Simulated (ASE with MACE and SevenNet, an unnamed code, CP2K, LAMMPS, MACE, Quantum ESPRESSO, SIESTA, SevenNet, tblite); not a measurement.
**Machine-learned potentials on Li+ PF6- in diethyl carbonate and 1,3-dioxolane at 300 K (100 atoms): settings against a plane-wave reference**

Wanted: machine-learned potentials inputs and outputs for Li+ PF6- in diethyl carbonate and 1,3-dioxolane at 300 K (100 atoms), checked against a plane-wave reference.

Program: ASE with MACE and SevenNet. Level of theory: the method is named at each step. Results are calculated unless marked as measured.

### 1. The starting structure

The cell holds 100 atoms: 21 C, 13 O, 42 H, 3 P, 18 F and 3 Li. Its edges and angles: a = 10.579 Å, b = 10.579 Å, c = 10.579 Å, α = 90.0°, β = 90.0°, γ = 90.0°. 3 diethyl carbonate, 2 1,3-dioxolane, 3 Li+, 3 PF6- placed at random, at 1.34 g/cm³; overlaps pushed apart, then 10 ps at 550 K with stiff harmonic cages for PF6 and BF4 with UFF radii; Joung-Cheatham ions (J. Phys. Chem. B 112, 9020 (2008)); MMFF94 bonds, angles, torsions, charges and radii (Halgren, J. Comput. Chem. 17, 490 (1996)) in harmonic and 12-6 forms; charges of ions scaled by 0.8. Snapshot after 30 ps at 300 K and fixed volume.

The yardstick, on the same geometry:

```
method                                           : Kohn-Sham DFT, PBE, PAW, plane waves (unnamed code); cutoff 420 eV, Γ point, fermi-dirac smearing of 0.05 eV; PAW set soft_2
r.m.s. force component                           : 0.9538 eV/Å
longest force                                    : 3.206 eV/Å
pressure                                         : 2.823 GPa
gap (highest filled to lowest empty level) : 4.973 eV
SCF cycles                                       : 10
time                                             : 13 s on 4 threads of Arm Neoverse V2, shared host
CPU time                                         : 46 s
```

### 2. MACE MP-0b3 medium potential

Method: machine-learned interatomic potential MACE MP-0b3 medium, trained on PBE(+U) plane-wave data.

Contents of run.py:

```python
import numpy as np
from ase.io import read
import mlip  # loads the published weights by name

atoms = read("structure.xyz")
atoms.calc = mlip.calc("mace-mp-0b3-medium")
energy = atoms.get_potential_energy()
forces = atoms.get_forces()
print(f"energy {energy:.6f} eV")
print("forces (eV/A)")
for i, (a, f) in enumerate(zip(atoms, forces)):
    print(f"{i:4d} {a.symbol:2s} {f[0]:10.5f} {f[1]:10.5f} {f[2]:10.5f}")
stress = -atoms.get_stress(voigt=False) * 160.21766
print("stress (GPa, compression positive)")
for row in stress:
    print(" ".join(f"{x:10.4f}" for x in row))
```

Contents of structure.xyz:

```xyz
100
Lattice="10.57902 0.00000 0.00000 0.00000 10.57902 0.00000 0.00000 0.00000 10.57902" Properties=species:S:1:pos:R:3 pbc="T T T"
C 1.11937 9.94089 1.22844
C 1.17882 0.37862 0.13457
O 2.07613 10.44520 9.72847
C 2.29797 0.78084 8.79709
O 1.78542 1.90063 8.71087
O 3.23379 0.38836 7.86000
C 3.37058 1.35549 6.77343
C 4.12476 2.59334 7.24345
H 0.43787 10.27646 2.02927
H 0.74519 9.05374 0.78877
H 2.12035 9.64447 1.53882
H 1.62071 1.34861 0.46082
H 0.18947 0.47986 10.17808
H 3.94957 0.88367 5.98624
H 2.38853 1.55342 6.31504
H 4.80520 2.41551 8.04355
H 3.32816 3.31716 7.49809
H 4.61880 3.02899 6.41618
C 7.49513 5.99968 9.12366
C 8.81275 6.61559 8.76176
O 8.98952 6.17201 7.43695
C 9.74709 5.08692 7.19807
O 10.16284 4.33401 8.09433
O 9.86874 4.79346 5.89400
C 0.25982 3.83024 5.56943
C 1.34163 4.44086 4.69571
H 6.64225 6.41438 8.57578
H 7.38828 4.87502 8.93546
H 7.13915 6.09341 10.18305
H 9.54683 6.24776 9.43765
H 8.76197 7.65709 8.81148
H 0.74170 3.40496 6.45236
H 10.17956 3.13287 4.96738
H 1.97637 5.13791 5.22963
H 0.87541 5.01710 3.85658
H 1.97119 3.70403 4.33867
C 6.19814 5.49548 4.60494
C 6.15477 6.94872 4.98198
O 5.23545 7.59150 4.04679
C 4.42711 8.48046 4.71327
O 4.43208 8.74483 5.87199
O 3.44918 8.82269 3.84621
C 2.30147 9.46970 4.29540
C 1.11979 8.51325 4.30397
H 5.33542 4.94030 4.78500
H 6.40327 5.38853 3.50197
H 7.05240 4.98833 5.18636
H 7.18717 7.34089 4.83831
H 5.87971 6.99305 6.08727
H 2.49041 9.81775 5.32960
H 2.18012 10.36003 3.66447
H 1.30799 7.92400 3.44474
H 0.23676 9.16418 4.08604
H 0.97369 7.92517 5.19684
C 6.23316 9.18724 1.40257
C 5.15061 8.89378 0.42189
[... 40 atom lines left out ...]
F 0.00243 2.38832 2.48681
Li 4.84117 9.20808 7.89808
Li 7.13280 1.42076 2.63830
Li 0.75873 3.41311 9.14535
```

Launch:

```console
$ OMP_NUM_THREADS=1 python run.py > output.txt
```

Output:

```text
energy -547.528257 eV
forces (eV/A)
   0 C     0.07408    0.66273   -0.03484
   1 C    -0.99671    0.32063    0.79374
   2 O     1.10709    0.08815   -1.45967
   3 C     1.10806   -0.07559   -1.32367
   4 O    -0.27080   -0.44788    0.28760
   5 O    -0.98488   -0.49158    0.99748
   6 C     0.93476    0.36013   -0.72372
   7 C    -2.52390    0.02479   -0.32426
   8 H     0.41797   -0.12419   -0.05820
   9 H    -0.83527   -1.30209   -0.39079
  10 H     0.21041    0.21459    0.54494
  11 H    -0.81817   -0.43045    0.02906
  12 H     0.67462    0.37956    0.78750
  13 H     0.27636   -0.51855   -0.03182
  14 H    -0.03943    0.15211    0.35017
  15 H     0.63133   -0.07543    0.75338
  16 H     0.65475    0.12442    0.41447
  17 H     0.87064    0.44741   -1.01156
  18 C    -2.17161   -1.46560    1.20263
  19 C    -1.69000   -1.95787    1.26121
  20 O     1.60276   -0.57741   -2.64889
  21 C    -0.64520   -0.45023    0.82024
  22 O    -0.37666    0.78142   -0.54283
  23 O    -0.87582    2.28037    1.43986
[...]
92 F     0.11841   -0.58726    0.23119
  93 F    -0.54234    0.49711   -0.49234
  94 F    -0.73626    0.14488    1.04425
  95 F    -0.14611    0.55133    0.24744
  96 F     0.01231   -0.45955    0.14183
  97 Li   -0.28789    0.14185   -0.30631
  98 Li    0.77394   -0.30948    0.16997
  99 Li    0.04867    0.07649    0.45687
stress (GPa, compression positive)
    1.9717     0.4503    -0.6972
    0.4503     4.6109     0.3112
   -0.6972     0.3112     1.6396
```

Banners, paths, timers and routine set-up lines are dropped from the logs unmarked, and long logs keep their key lines alone; longer cuts are marked.

Compared with the plane-wave run:

```
r.m.s. force component                  : 0.9329 eV/Å
r.m.s. difference of force components   : 190.7 meV/Å
longest difference of force vectors     : 879.5 meV/Å
force difference over r.m.s. force      : 20 %
slope of forces against the reference's : 0.9584
correlation of force components         : 0.9798
pressure                                : 2.741 GPa
pressure difference                     : -0.0818 GPa
```

Length of the force difference by element (eV/Å):

| element | atoms | mean | most |
| --- | --- | --- | --- |
| C | 21 | 0.50 | 0.88 |
| F | 18 | 0.12 | 0.24 |
| H | 42 | 0.13 | 0.26 |
| Li | 3 | 0.23 | 0.29 |
| O | 13 | 0.42 | 0.81 |
| P | 3 | 0.26 | 0.31 |

The surroundings of P91, one of the 3 P atoms, nearest first, numbered as they follow in the input and with coordinates relative to it.

| atom | x | y | z | distance (Å) | Fx | Fy | Fz (eV/Å) |
| --- | --- | --- | --- | --- | --- | --- | --- |
| P91 | 0.00 | 0.00 | 0.00 | 0.00 | 0.28 | 0.68 | -0.23 |
| F95 | -1.04 | 0.18 | 1.21 | 1.61 | -0.74 | 0.14 | 1.04 |
| F94 | -1.12 | 0.54 | -1.01 | 1.61 | -0.54 | 0.50 | -0.49 |
| F97 | 1.13 | -0.57 | 0.99 | 1.61 | 0.01 | -0.46 | 0.14 |
| F96 | 0.60 | 1.48 | 0.20 | 1.61 | -0.15 | 0.55 | 0.25 |
| F92 | 1.00 | -0.17 | -1.26 | 1.62 | 0.69 | -0.29 | -1.00 |
| F93 | -0.60 | -1.50 | -0.26 | 1.64 | 0.12 | -0.59 | 0.23 |
| Li99 | -2.31 | -1.53 | 1.14 | 3.00 | 0.77 | -0.31 | 0.17 |
| H12 | 2.75 | -1.61 | -1.04 | 3.35 | -0.82 | -0.43 | 0.03 |
| H13 | 1.32 | -2.48 | -1.90 | 3.39 | 0.67 | 0.38 | 0.79 |

Atoms are counted from 1 here, from 0 in the log.

Forces lie 20 % from the reference's.

### 3. SevenNet 0 potential

Method: machine-learned interatomic potential SevenNet 0, trained on PBE(+U) plane-wave data.

Edit run.py of step 2 so:

```diff
@@ -5,3 +5,3 @@
 atoms = read("structure.xyz")
-atoms.calc = mlip.calc("mace-mp-0b3-medium")
+atoms.calc = mlip.calc("7net-0")
 energy = atoms.get_potential_energy()
```

structure.xyz is that of step 2.

Output:

```text
energy -548.869141 eV
forces (eV/A)
   0 C     0.06173    0.53773   -0.15710
   1 C    -0.77627    0.40687    0.59423
   2 O     1.22038    0.04883   -1.52163
   3 C     0.72304    0.55624   -1.21290
   4 O    -0.19299   -0.57628    0.26686
   5 O    -0.79360   -0.61284    1.01329
   6 C     0.82657    0.31000   -0.03177
   7 C    -2.47124   -0.07575   -0.48176
   8 H     0.39508   -0.07011   -0.04841
   9 H    -0.81882   -1.21736   -0.39727
  10 H     0.19391    0.29601    0.55384
  11 H    -0.70396   -0.43470    0.05646
  12 H     0.60351    0.23518    0.60677
  13 H     0.29124   -0.46836   -0.06986
  14 H    -0.05833    0.22324    0.36057
  15 H     0.49880   -0.16557    0.67093
  16 H     0.50781   -0.01757    0.39076
  17 H     0.91476    0.41710   -0.95151
  18 C    -2.05602   -1.36180    1.12328
  19 C    -1.64839   -2.24024    0.51903
  20 O     1.33068   -0.26678   -2.29787
  21 C    -0.17273   -0.87641    0.71722
  22 O    -0.36463    0.63139   -0.30396
  23 O    -1.00051    2.25433    1.39075
[...]
92 F     0.06124   -0.70270    0.22803
  93 F    -0.68903    0.51521   -0.59456
  94 F    -0.88381    0.02296    1.13744
  95 F    -0.17025    0.64865    0.26250
  96 F     0.04660   -0.52580    0.23393
  97 Li   -0.33804    0.05441   -0.39754
  98 Li    0.82809   -0.32922    0.22100
  99 Li   -0.03595    0.09761    0.27560
stress (GPa, compression positive)
    1.8710     0.4158    -0.6708
    0.4158     4.0870     0.2576
   -0.6708     0.2576     1.4419
```

Against the reference:

```
r.m.s. force component                  : 0.891 eV/Å
r.m.s. difference of force components   : 180.7 meV/Å
longest difference of force vectors     : 894 meV/Å
force difference over r.m.s. force      : 18.94 %
slope of forces against the reference's : 0.9184
correlation of force components         : 0.9831
pressure                                : 2.467 GPa
pressure difference                     : -0.3559 GPa
```

Against the first run (20 %), the force difference from the reference is 19 %.

### 4. MACE MPA-0 medium potential

Method: machine-learned interatomic potential MACE MPA-0 medium, trained on PBE(+U) plane-wave data.

Edit run.py of step 3 so:

```diff
@@ -5,3 +5,3 @@
 atoms = read("structure.xyz")
-atoms.calc = mlip.calc("7net-0")
+atoms.calc = mlip.calc("mace-mpa-0-medium")
 energy = atoms.get_potential_energy()
```

structure.xyz is that of step 3.

Output:

```text
energy -548.449694 eV
forces (eV/A)
   0 C     0.07010    0.41229   -0.13524
   1 C    -0.91540    0.60303    0.45055
   2 O     1.00477    0.10163   -1.51467
   3 C     0.78766    0.43688   -1.18452
   4 O    -0.19212   -0.65531    0.24311
   5 O    -0.96866   -0.29076    0.86480
   6 C     0.63998    0.20323   -0.21665
   7 C    -2.45398    0.03600   -0.38235
   8 H     0.41739   -0.14049   -0.01660
   9 H    -0.85012   -1.35635   -0.42219
  10 H     0.14679    0.28274    0.58291
  11 H    -0.72702   -0.46564   -0.00053
  12 H     0.68377    0.23876    0.67893
  13 H     0.27170   -0.64001   -0.04925
  14 H     0.00286    0.07322    0.36864
  15 H     0.56268   -0.07041    0.73263
  16 H     0.61152    0.09914    0.45754
  17 H     0.85686    0.53234   -0.95775
  18 C    -2.06454   -1.31389    1.18950
  19 C    -1.37773   -2.47863    0.62864
  20 O     1.33804   -0.19621   -2.41729
  21 C    -0.48297   -0.70549    0.75111
  22 O    -0.36622    0.58477   -0.15915
  23 O    -0.84806    2.40560    1.25914
[...]
92 F     0.03839   -0.69453    0.31837
  93 F    -0.47765    0.52411   -0.50090
  94 F    -0.68726    0.06724    1.06755
  95 F    -0.14574    0.76679    0.21774
  96 F     0.01669   -0.50788    0.29070
  97 Li   -0.41521   -0.05619   -0.57893
  98 Li    0.71750   -0.16091    0.15171
  99 Li    0.00739    0.06623    0.29925
stress (GPa, compression positive)
    2.4298     0.8101    -0.7137
    0.8101     5.0718     0.0761
   -0.7137     0.0761     1.9792
```

Compared with the plane-wave run:

| Item | Value |
| --- | --- |
| r.m.s. force component | 0.9248 eV/Å |
| r.m.s. difference of force components | 172.3 meV/Å |
| longest difference of force vectors | 1011 meV/Å |
| force difference over r.m.s. force | 18.07 % |
| slope of forces against the reference's | 0.9537 |
| correlation of force components | 0.9836 |
| pressure | 3.16 GPa |
| pressure difference | 0.3378 GPa |

Against the first run (20 %), the force difference from the reference is 18 %.

### 5. The ladder

Differences are against the plane-wave reference, forces as r.m.s. over components; share is that over the reference's r.m.s. force, slope the least-squares factor from reference forces to these. Total energies of different programs have different zeros and aren't compared.

| run | Δ force, r.m.s. (meV/Å) | share (%) | slope | Δ pressure (GPa) | cores | CPU time | memory (GiB) |
| --- | --- | --- | --- | --- | --- | --- | --- |
| reference | - | - | - | - | 4 | 46 s | 1.3 |
| MACE MP-0b3 medium potential | 191 | 20.0 | 0.958 | -0.0818 | 1 | - | - |
| SevenNet 0 potential | 181 | 18.9 | 0.918 | -0.356 | 1 | - | - |
| MACE MPA-0 medium potential | 172 | 18.1 | 0.954 | 0.338 | 1 | - | - |

CPU time is summed over cores on a shared host, where runs went side by side, so it is rough. Memory under MPI is the largest rank's times the ranks.

### 6. Results

| Quantity | Value |
| --- | --- |
| nearest in forces | MACE MPA-0 medium potential, 18 % |

What this shows: Machine-learned potentials differ by 18 % (MACE MPA-0 medium potential) to 20 % (MACE MP-0b3 medium potential); they were trained on other programs' data. Machine-learned potentials mimic data converged in k, so the reference's own k-point error enters their differences. The network of contacts between molecules at the start is that of the classical potential that made the cell, and needn't be the one that DFT or experiment would give. The reference's stress is far from hydrostatic: its diagonal is 2.3, 4.8, 1.3 GPa, compression counted positive. The reference's PBE has no dispersion term, which matters for the binding between molecules or layers. The density was typed from a rule of thumb and may lie off the real one at this temperature. The electronic-structure runs sample only Γ, in a cell whose shortest periodic width is 11 Å.

[Also dropped from logs without a mark: logging warnings of Python, and SIESTA's first energy breakdown and zero terms.]

[Logs are printed without paths, hosts, clocks, repeated set-up lines and the standing remarks that a program may print on its own settings, such as how far it seeks lower states.]

[Hosts, paths, dates, database ids (printed as entryN), source tags and the programs' standing remarks are cut or masked in the printed files.]

[The MMFF94 radii named for the starting cell were scaled by 0.96; in molecules described by MMFF94, hydrogen bound to N, O or S took a small fixed 12-6 site in their place.]

[This study's Quantum ESPRESSO runs used version 7.5.]
